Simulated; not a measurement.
# Moving the knobs of a GW run on CaHBr (layers cut from the bulk crystal)

A base run on CaHBr (layers cut from the bulk crystal), then changed inputs.

Calculated with an electronic-structure code; G0W0 on PBEsol, plane waves, PAW.

Report form: the programs' logs are mostly left out.

In doubt: GW ran without a cut-off Coulomb interaction for the vacuum (step 5), so the values of those runs are not to be relied on.

## Step 1: Starting point

The cell holds 6 atoms: 2 Br, 2 Ca and 2 H. Its edges and angles: a = 3.730 Å, b = 3.730 Å, c = 33.700 Å, α = 90.0°, β = 90.0°, γ = 90.0°. It derives from CaHBr. Vacuum lies along c.

The structure was relaxed with PBEsol-D3(BJ). The runs that relaxed it are not among those shown. The default PAW set here is soft_2. Its files were made with PBE. The Coulomb interaction is cut off across the vacuum.

## Step 2: The base run: 4×4×1 mesh, 259 empty bands, screening to 39 eV

G0W0 replaces the xc potential by the self-energy, built once from these orbitals. Only a window of levels is corrected, while the sums run over the empty bands that the input names.

input.yaml

```yaml
crystal:
  lattice:
    - [3.7301671325, 0.0, 0.0]
    - [0.0, 3.7301671325, 0.0]
    - [0.0, 0.0, 33.7]
  atoms:
    - { symbol: Br, position: [0.0, 0.5, 0.4221900662] }
    - { symbol: Ca, position: [0.5, 0.0, 0.4620996269] }
    - { symbol: H, position: [0.5, 0.5, 0.5] }
    - { symbol: H, position: [0.0, 0.0, 0.5] }
    - { symbol: Ca, position: [0.0, 0.5, 0.5379003731] }
    - { symbol: Br, position: [0.5, 0.0, 0.5778099338] }
  periodic: [true, true, false]
kpoints:
  mp_grid: { grid: [4, 4, 1] }
hamiltonian:
  xc: pbesol
scf:
  occupations: { method: fixed }
gw:
  n_empty_bands: 259
  ecut_chi: 39.0
  qp_bands: [v2, c2]
  qp_kpoints: band_edges
  screening: { model: contour_deformation }
```

Command:

```sh
$ dft run input.yaml --threads 8 --pin off --max-ram 17510MiB --backend cpu --events-out ev --progress --plain --runs-dir out
```

Elapsed: 18 s, on 8 threads of Arm Neoverse V2, shared host; peak memory 2.6 GiB; 2.2 min of CPU time.

Numbers from this step:

```
bands summed                                 : 277
plane waves in the screening matrix          : 243
q-points in the mesh                         : 16
G0W0 gap on the mesh                         : 6.931 eV
k of the valence top                         : 0, 0, 0
k of the conduction bottom                   : 0, 0, 0
starting gap on the mesh                     : 4.077 eV
Z at the valence top                         : 0.7982
Z at the conduction bottom                   : 0.8170
least direct G0W0 gap on the computed points : 6.931 eV
```

The gap on the mesh goes from 4.08 eV to 6.93 eV, a correction of +2.85 eV. Between the two edge states, bare exchange in place of the xc potential would open the gap by 8.52 eV, and correlation takes back 5.67 eV.

## Step 3: Variant: frequency model

Changes to input.yaml since step 2:

```diff
@@ -24,2 +24,2 @@
   qp_kpoints: band_edges
-  screening: { model: contour_deformation }
+  screening: { model: godby_needs }
```

The job ended after 20 s (8 threads; peak memory 2.7 GiB).

The G0W0 gap on the mesh is 7.009 eV.

Against the base:

```tsv
setting	base	variant
frequency model	contour deformation	plasmon pole
```

```tsv
quantity	variant	base
starting gap on the mesh	4.077	4.077
G0W0 gap on the mesh	7.009	6.931
least direct G0W0 gap on the computed points	7.009	6.931
Z at the valence top	0.814	0.798
Z at the conduction bottom	0.833	0.817
```

## Step 4: Variant: taller cell

The cell differs from the one that the last finished run ended in (c 33.700 → 45.700 Å).

input.yaml

```yaml
crystal:
  lattice:
    - [3.7301671325, 0.0, 0.0]
    - [0.0, 3.7301671325, 0.0]
    - [0.0, 0.0, 45.7]
  atoms:
    - { symbol: Br, position: [0.0, 0.5, 0.4426215587] }
    - { symbol: Ca, position: [0.5, 0.0, 0.4720515848] }
    - { symbol: H, position: [0.5, 0.5, 0.5] }
    - { symbol: H, position: [0.0, 0.0, 0.5] }
    - { symbol: Ca, position: [0.0, 0.5, 0.5279484152] }
    - { symbol: Br, position: [0.5, 0.0, 0.5573784413] }
  periodic: [true, true, false]
kpoints:
  mp_grid: { grid: [4, 4, 1] }
hamiltonian:
  xc: pbesol
scf:
  occupations: { method: fixed }
gw:
  n_empty_bands: 351
  ecut_chi: 39.0
  qp_bands: [v2, c2]
  qp_kpoints: band_edges
  screening: { model: contour_deformation }
```

The job ended after 38 s (8 threads; peak memory 4.7 GiB; 4.7 min of CPU time).

The G0W0 gap on the mesh is 6.929 eV.

Against the base:

```tsv
setting	base	variant
empty bands	259	351
cell height (Å)	33.7	45.7
```

```tsv
quantity	variant	base
starting gap on the mesh	4.077	4.077
G0W0 gap on the mesh	6.929	6.931
least direct G0W0 gap on the computed points	6.929	6.931
Z at the valence top	0.798	0.798
Z at the conduction bottom	0.817	0.817
```

## Step 5: Variant: repeated sheets, Coulomb interaction not cut

The cell differs from the one that the last finished run ended in (c 45.700 → 13.300 Å).

input.yaml

```yaml
crystal:
  lattice:
    - [3.7301671325, 0.0, 0.0]
    - [0.0, 3.7301671325, 0.0]
    - [0.0, 0.0, 13.3]
  atoms:
    - { symbol: Br, position: [0.0, 0.5, 0.3028424986] }
    - { symbol: Ca, position: [0.5, 0.0, 0.4039667238] }
    - { symbol: H, position: [0.5, 0.5, 0.5] }
    - { symbol: H, position: [0.0, 0.0, 0.5] }
    - { symbol: Ca, position: [0.0, 0.5, 0.5960332762] }
    - { symbol: Br, position: [0.5, 0.0, 0.6971575014] }
  periodic: [true, true, true]
kpoints:
  mp_grid: { grid: [4, 4, 1] }
hamiltonian:
  xc: pbesol
scf:
  occupations: { method: fixed }
gw:
  n_empty_bands: 102
  ecut_chi: 39.0
  qp_bands: [v2, c2]
  qp_kpoints: band_edges
  screening: { model: contour_deformation }
```

Run time: 2.8 s. Hardware: 8 threads; peak memory 0.66 GiB.

Against the base:

```tsv
setting	base	variant
empty bands	259	102
cell height (Å)	33.7	13.3
Coulomb cut-off	across the vacuum	none
```

```tsv
quantity	variant	base
starting gap on the mesh	4.077	4.077
G0W0 gap on the mesh	6.738	6.931
least direct G0W0 gap on the computed points	6.738	6.931
Z at the valence top	0.794	0.798
Z at the conduction bottom	0.813	0.817
```

## Step 6: Summary of results

| Item | Value |
| --- | --- |
| base | 6.93 eV, 18 s |
| frequency model | 7.01 eV, 20 s |
| taller cell | 6.93 eV, 38 s |
| repeated sheets, Coulomb interaction not cut | 6.74 eV, 2.8 s |

What this shows: Frequency model: the gap moves by +0.08 eV. Taller cell: the gap moves by −0.002 eV and the time by a factor of 2.1. The variant differs from the base in empty bands and cell height together, so the change can't be laid to one of them. Repeated sheets, Coulomb interaction not cut: the gap moves by −0.19 eV and the time by a factor of 0.15; such settings are too crude to quote. The variant differs from the base in empty bands, cell height and Coulomb cut-off together, so the change can't be laid to one of them. All runs here use a coarse mesh and modest cutoffs; they test settings and are not final values. Mesh or cutoff lie under what a gap needs, so these runs test behaviour and cost; their gaps are not to be quoted. The mesh in the plane is coarse for a sheet; gap and any exciton binding can still move on denser ones. The many-body steps are scalar-relativistic: spin-orbit coupling is not in them.

[Paths, hosts, dates, memory and timing lines, banners, echoed tables and standing remarks are left out of the program output.]

[Logs are printed without paths, hosts, clocks, repeated set-up lines and the standing remarks that a program may print on its own settings, such as how far it seeks lower states.]

[Runs of the session that timed out or met a known fault of the program may be left out.]

[Cells called generated may have been cut or substituted from an entry of the Crystallography Open Database or the Materials Project.]

[Hosts, paths, dates, database ids (printed as entryN), source tags and the programs' standing remarks are cut or masked in the printed files.]
